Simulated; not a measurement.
# SrLi2SnS4: what the settings do to the optical spectrum, part 2 of 2

Settings are changed, step by step, from a base run on SrLi2SnS4.

DFT, PBE, plane-wave PAW, default files, scalar-relativistic, independent-particle optical response without local fields.

So far, electronic dielectric constant ε∞, mean over x, y and z (by symmetry where fewer were run): step 2 (spectrum, PBE, no local fields) 5.70; step 5 (static response with local fields, r2SCAN) 4.65.

## 6. Spin-orbit coupling

Does spin-orbit coupling matter here? It needs spinor wave functions, so it costs several times more.

This step: DFT, PBE, plane-wave PAW, default files, with spin-orbit coupling, independent-particle optical response without local fields.

input.yaml

```yaml
crystal:
  lattice:
    - [-3.3295, 3.3295, 3.959]
    - [3.3295, -3.3295, 3.959]
    - [3.3295, 3.3295, -3.959]
  atoms:
    - { symbol: Sn, position: [0.0, 0.0, 0.0] }
    - { symbol: Sr, position: [0.5, 0.5, 0.0] }
    - { symbol: S, position: [0.37794, 0.96474, 0.0] }
    - { symbol: S, position: [0.62206, 0.62206, 0.5868] }
    - { symbol: S, position: [0.96474, 0.37794, 0.0] }
    - { symbol: S, position: [0.03526, 0.03526, 0.4132] }
    - { symbol: Li, position: [0.75, 0.25, 0.5] }
    - { symbol: Li, position: [0.25, 0.75, 0.5] }
kpoints:
  mp_grid: { grid: [5, 5, 5] }
scf:
  occupations: { method: fixed }
hamiltonian:
  xc: pbe
  pseudopotentials: { kind: paw_fr }
magnetization:
  noncollinear: true
  spin_orbit: true
output:
  optics:
    e_range: [0, 14]
    de: 0.05
    sigma: 0.1
    nscf_kmesh: { grid: [6, 6, 6] }
    bands: { spectra_wanted_up_to: 14 }
```

Run with:

```console
$ dft run input.yaml --threads 4 --pin off --max-ram 8192MiB --backend cpu --events-out ev --progress --plain --runs-dir out
```

Numbers of over 12 decimals in the logs are rounded to 6 here.

Output:

```text
[...]
Crystal: 8 atoms, lattice volume = 175.551 Å³
Basis set: ecut = 420 eV, 3445 PW (Γ)
Bands: 70, of which v1, the nominal top of the filled ones, is band 54 counted from 1 (53 counted from 0)
[...]
k-points: 18 of 125 (time reversal used)
[...]
SCF 1 converged in 12 iterations: F = -13598.706027 eV  dr2 = 1.56e-12
[...]
SCF converged after 12 iterations
Magnetization: |M| = 0.0000 μB,  M = (+0.0000, +0.0000, +0.0000) μB
[...]
Free energy (F): -13598.706027 eV
[...]
Fermi energy:    4.990739 eV
[...]
(head of the table of spectra)
# eps_inf(xx yy zz) = 5.775353 5.775353 5.542140
# eps_inf_bands = all
# eps_inf_summed_bands(xx yy zz) = 5.733541 5.733541 5.498423
# eps_inf_completed(xx yy zz) = 5.775353 5.775353 5.542140
# k_sum = mesh_cells
# eps2_relative_error = 0.0017
# eps_inf_relative_error = 0.0037
# f_sum_n_eff(xx yy zz) = 37.451103 37.451103 37.197117 of n_electrons = 54.000000
# f_sum_n_eff_momentum_only(xx yy zz) = 42.371444 42.371444 42.178847
# n_bands = 156
# n_bands_set_by = photon_energy
# valid_up_to_ev = 20.017599
# evaluated_top_ev = 66.350000
# all_electron_strengths = true
# band_completion = completed
# lanczos_steps = 8
# wanted_up_to_ev = 14.000000
# change_inside_cells = 0.0001 (estimated)
```

Run time: 3.8 min. Hardware: 4 threads of Intel Xeon 6975P-C (Granite Rapids), shared host; peak memory 4.8 GiB; 13 min of CPU time.

Numbers from this step:

| Quantity | Value |
| --- | --- |
| electronic dielectric constant ε∞, mean over x, y and z (by symmetry where fewer were run) | 5.698 |
| absorption onset, first axis (α over 10⁴ cm⁻¹, or the direct gap if that lies higher) | 3.041 eV |
| main peak of Im epsilon, first axis | 5.475 eV |
| photocurrent from vertical transitions in a film 500 nm thick on a perfect mirror (two passes), AM1.5G, no front reflection, all carriers collected | 1.830 mA/cm² |
| least direct gap on the mesh | 2.676 eV |
| bands summed | 156 |
| spectra valid up to | 20.02 eV |
| program's estimate of the k-sum error in Im epsilon | 0.17 % |
| electrons in the f-sum | 37.45 |

The runs together, line E ∥ x or y. The Im ε, E ∥ x or y by photon energy; read off at these points:

```tsv
photon energy (eV)	base run	spin-orbit coupling
2.500	0	0
2.750	0.00182	0.00191
3.000	0.0804	0.0988
3.250	1.66	1.66
3.500	7.83	7.73
3.750	5.72	5.74
4.000	3.22	3.22
4.250	2.29	2.35
4.500	4.02	4.08
4.750	6.18	6.24
5.000	7.06	7.11
5.250	8.41	8.52
5.450	11.7	11.5
5.500	11.7	11.5
5.750	9.52	9.56
6.000	8.49	8.55
6.250	8.55	8.54
6.500	7.70	7.64
6.750	7.20	7.15
7.000	6.74	6.68
7.250	6.14	6.14
7.500	5.38	5.39
7.750	4.31	4.31
8.000	3.86	3.87
8.250	4.01	4.03
8.500	4.47	4.47
8.750	3.90	3.90
9.000	3.27	3.28
9.250	3.03	3.03
9.500	3.03	3.04
9.750	3.11	3.11
10.000	3.09	3.08
10.250	2.93	2.93
10.500	2.84	2.84
10.750	2.77	2.77
11.000	2.54	2.55
11.250	2.38	2.36
11.500	1.99	2.00
11.750	1.57	1.57
12.000	1.25	1.25
12.250	1.08	1.08
12.500	0.991	0.993
12.750	0.857	0.857
13.000	0.824	0.824
13.250	0.676	0.680
13.500	0.632	0.632
13.750	0.587	0.586
14.000	0.571	0.573
```

ε∞ stays at 5.70, the least direct gap hardly moves (2.673 to 2.676 eV), the onset goes from 3.05 to 3.04 eV and the main peak hardly moves (5.471 to 5.475 eV), at 5.8 times the base run's time.

## 7. The ladder

Missteps, static runs and runs along another axis are left out of this table.

Times are for 4 threads of Intel Xeon 6975P-C (Granite Rapids), shared host. The runs compared:

```tsv
no.	run	electronic dielectric constant ε∞, mean over x, y and z (by symmetry where fewer were run)	least direct gap on the mesh (eV)	absorption onset, first axis (α over 10⁴ cm⁻¹, or the direct gap if that lies higher) (eV)	main peak of Im epsilon, first axis (eV)	time	memory (GiB)
1	spectrum	5.697	2.673	3.051	5.471	39 s	1.7
2	functional LDA	6.038	2.455	2.843	5.332	39 s	1.8
3	functional r2SCAN	5.088	3.087	3.558	5.971	48 s	2.1
4	spin-orbit coupling	5.698	2.676	3.041	5.475	3.8 min	4.8
```

## 8. What came out

| Item | Value |
| --- | --- |
| electronic dielectric constant ε∞, mean over x, y and z (by symmetry where fewer were run) (independent particles) | 5.70 |
| absorption onset, first axis (α over 10⁴ cm⁻¹, or the direct gap if that lies higher) | 3.05 eV |
| main peak of Im epsilon, first axis | 5.47 eV |
| photocurrent from vertical transitions in a film 500 nm thick on a perfect mirror (two passes), AM1.5G, no front reflection, all carriers collected | 1.79 mA/cm² |
| electronic dielectric constant ε∞, mean over x, y and z (by symmetry where fewer were run) (static response with local fields, r2SCAN) | 4.65 |

In words: ε∞ moves most in “functional r2SCAN” (-11 %) and “functional LDA” (+6 %). It changes by under 1 % in “spin-orbit coupling”. The absorption coefficient passes 10⁴ cm⁻¹ at 3.05 eV, inside the visible range. Across the runs of step 7 the electronic dielectric constant ε∞, mean over x, y and z (by symmetry where fewer were run) runs from 5.09 (functional r2SCAN) to 6.04 (functional LDA), while the wall time spans a factor of 5.8. In the base spectrum excitons and phonon-assisted transitions are missing, and so are local fields; PBE gaps are as a rule too small, which pulls the onset down and ε∞ up. In the base run ε includes the program's bounded estimate of what the bands above those summed add. Spin-orbit coupling is left out of the base run although heavy atoms are present.

[Logs are printed without paths, hosts, clocks, repeated set-up lines and the standing remarks that a program may print on its own settings, such as how far it seeks lower states.]

[Hosts, paths, dates, database ids (printed as entryN), source tags and the programs' standing remarks are cut or masked in the printed files.]
